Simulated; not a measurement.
## Magnetic state of TlCuCl3 from several starts

Does TlCuCl3 prefer parallel or opposed moments?

Method: PBEsol with U = 6 eV on Cu d; plane-wave spin-polarised DFT, collinear, default PAW files, self-consistent single point.

Most raw output is cut from this account.

## (1) The structure

It takes space group Pm-3m (No. 221, cubic). The conventional cell has a = 4.820 Å, b = 4.820 Å, c = 4.820 Å, α = 90.00°, β = 90.00°, γ = 90.00°. Nearest to Tl lie 12 Cl at 3.41 Å. Nearest to Cu lie 6 Cl at 2.41 Å. Cl has 2 Cu at 2.41 Å nearest. Farther neighbours and most contacts between anions are not listed.

## (2) Run 1 (ferro +)

A self-consistent run from these starting moments shows which magnetic state they lead to.

All moments start parallel, the simplest order.

Contents of input.yaml:

```yaml
crystal:
  lattice:
    - [4.8201365667, 0.0, 0.0]
    - [0.0, 4.8201365667, 0.0]
    - [0.0, 0.0, 4.8201365667]
  atoms:
    - { symbol: Tl, position: [0.0, 0.0, 0.0] }
    - { symbol: Cu, position: [0.5, 0.5, 0.5], spin: 1.0 }
    - { symbol: Cl, position: [0.0, 0.5, 0.5] }
    - { symbol: Cl, position: [0.5, 0.0, 0.5] }
    - { symbol: Cl, position: [0.5, 0.5, 0.0] }
magnetization:
  spin_polarized: true
kpoints:
  mp_grid: { grid: [6, 6, 6] }
hamiltonian:
  xc: pbesol
  hubbard:
    sites: [{ species: Cu, l: d, u_eff: 6.0 }]
    projectors: ortho-atomic
scf:
  occupations: { method: fermi_dirac, width: 0.05 }
checkpoint:
  write: ground.run
  compress: false
  write_wavefunctions: false
  write_every: 100000
```

Started as:

```
dft run input.yaml --threads 4 --pin off --max-ram 8192MiB --backend cpu --events-out ev --progress --plain --runs-dir out
```

Run time: 5.5 s. Hardware: 4 threads of Arm Neoverse V1, shared host; peak memory 0.57 GiB.

Site moment by atom:

| atom | site moment (μB) |
| --- | --- |
| Tl1 | 0.0000 |
| Cu2 | -0.0001 |
| Cl3 | 0.0000 |
| Cl4 | 0.0000 |
| Cl5 | 0.0000 |

The run ends non-magnetic by the rule used here (no moment over 0.15 μB; the largest is 0.000).

## (3) Start 2: antiferro q=(1/2,1/2,1/2) +−

Wavevectors q are in fractions of the reciprocal vectors of the first cell as typed.

Opposed moments come next; the k mesh has the same density, so that energies compare.

The cell is doubled to 10 atoms to hold this order.

input.yaml, the sections that differ from step 2:

```yaml
crystal:
  lattice:
    - [9.6402731334, 0.0, 0.0]
    - [4.8201365667, 4.8201365667, 0.0]
    - [4.8201365667, 0.0, 4.8201365667]
  atoms:
    - { symbol: Tl, position: [0.0, 0.0, 0.0] }
    - { symbol: Tl, position: [0.5, 0.0, 0.0] }
    - { symbol: Cu, position: [0.75, 0.5, 0.5], spin: 1.0 }
    - { symbol: Cu, position: [0.25, 0.5, 0.5], spin: -1.0 }
    - { symbol: Cl, position: [0.5, 0.5, 0.5] }
    - { symbol: Cl, position: [0.0, 0.5, 0.5] }
    - { symbol: Cl, position: [0.0, 0.0, 0.5] }
    - { symbol: Cl, position: [0.5, 0.0, 0.5] }
    - { symbol: Cl, position: [0.0, 0.5, 0.0] }
    - { symbol: Cl, position: [0.5, 0.5, 0.0] }
kpoints:
  mp_grid: { grid: [3, 6, 6] }
output:
  write_density: true
  write_potential: true
  elf: true
  volumetric_format: npy
# magnetization, hamiltonian, scf, checkpoint: as in step 2
```

The job ended after 5.1 s (4 threads; peak memory 0.94 GiB; 19 s of CPU time).

The site moment vanishes on all atoms.

The run ends non-magnetic by the rule used here (no moment over 0.15 μB; the largest is 0.000).

## (4) Start 3: antiferro q=(0,0,1/2) +−

The density is converged from the given moments; the state reached depends on that start.

The cell is doubled to 10 atoms to hold this order.

This run holds the same structure in another cell (a 9.640 → 4.820 Å, b 6.817 → 4.820 Å, c 6.817 → 9.640 Å, α 60.0 → 90.0°, β 45.0 → 90.0°, γ 45.0 → 90.0°).

input.yaml, the sections that differ from step 3:

```yaml
crystal:
  lattice:
    - [4.8201365667, 0.0, 0.0]
    - [0.0, 4.8201365667, 0.0]
    - [0.0, 0.0, 9.6402731334]
  atoms:
    - { symbol: Tl, position: [0.0, 0.0, 0.0] }
    - { symbol: Tl, position: [0.0, 0.0, 0.5] }
    - { symbol: Cu, position: [0.5, 0.5, 0.25], spin: 1.0 }
    - { symbol: Cu, position: [0.5, 0.5, 0.75], spin: -1.0 }
    - { symbol: Cl, position: [0.0, 0.5, 0.25] }
    - { symbol: Cl, position: [0.0, 0.5, 0.75] }
    - { symbol: Cl, position: [0.5, 0.0, 0.25] }
    - { symbol: Cl, position: [0.5, 0.0, 0.75] }
    - { symbol: Cl, position: [0.5, 0.5, 0.0] }
    - { symbol: Cl, position: [0.5, 0.5, 0.5] }
kpoints:
  mp_grid: { grid: [6, 6, 3] }
# magnetization, hamiltonian, scf, checkpoint: as in step 3
# output: removed
```

It took 10 s on 4 threads; peak memory 1 GiB.

The site moment vanishes on all atoms.

The run ends non-magnetic by the rule used here (no moment over 0.15 μB; the largest is 0.000).

## (5) Run 4 (antiferro q=(0,1/2,1/2) +−)

This order needs a doubled cell of 10 atoms.

This run holds the same structure in another cell (b 4.820 → 9.640 Å, c 9.640 → 6.817 Å, α 90.0 → 45.0°).

input.yaml, the sections that differ from step 4:

```yaml
crystal:
  lattice:
    - [4.8201365667, 0.0, 0.0]
    - [0.0, 9.6402731334, 0.0]
    - [0.0, 4.8201365667, 4.8201365667]
  atoms:
    - { symbol: Tl, position: [0.0, 0.0, 0.0] }
    - { symbol: Tl, position: [0.0, 0.5, 0.0] }
    - { symbol: Cu, position: [0.5, 0.0, 0.5], spin: 1.0 }
    - { symbol: Cu, position: [0.5, 0.5, 0.5], spin: -1.0 }
    - { symbol: Cl, position: [0.0, 0.0, 0.5] }
    - { symbol: Cl, position: [0.0, 0.5, 0.5] }
    - { symbol: Cl, position: [0.5, 0.75, 0.5] }
    - { symbol: Cl, position: [0.5, 0.25, 0.5] }
    - { symbol: Cl, position: [0.5, 0.25, 0.0] }
    - { symbol: Cl, position: [0.5, 0.75, 0.0] }
kpoints:
  mp_grid: { grid: [6, 3, 6] }
# magnetization, hamiltonian, scf, checkpoint: as in step 4
```

It took 9.2 s on 4 threads; peak memory 1.1 GiB; 35 s of CPU time.

The run ends non-magnetic by the rule used here (no moment over 0.15 μB; the largest is 0.000).

## (6) What came out

```json
{
 "lowest state found": "non-magnetic",
 "starts that kept a moment": "0 of 4"
}
```

What this shows: None of the 4 starts keeps a moment, so these runs find no magnetism at this level; orders in larger cells may still exist. The runs' energies spread over 0.0048 meV an atom.

**Limits.** Only free energies at a smearing of 0.05 eV are compared; with states at the Fermi level the differences shift at zero width. Only 1 distinct end states were reached, which is no proof of the ground state: further patterns and wavevectors are not in the ranking. The cell is a computed entry of a database, at its computed volume; whether it is the phase that this substance takes at low temperature was not checked, so the results belong to this structure alone. This state has no gap, for one spin at least. Whether the real crystal is a metal was not checked: correlation or a distortion that this level or cell lacks can open a gap in such compounds, and a U can create order in a metal.

[Logs and program files are shortened in this print: banners, set-up blocks, solver, clock and traceback lines can be left out without a mark of their own.]

[Logs are printed without paths, hosts, clocks, repeated set-up lines and the standing remarks that a program may print on its own settings, such as how far it seeks lower states.]

[Hosts, paths, dates, database ids (printed as entryN), source tags and the programs' standing remarks are cut or masked in the printed files.]

[Where a cell is said to come from a database of computed structures, the database is the Materials Project.]
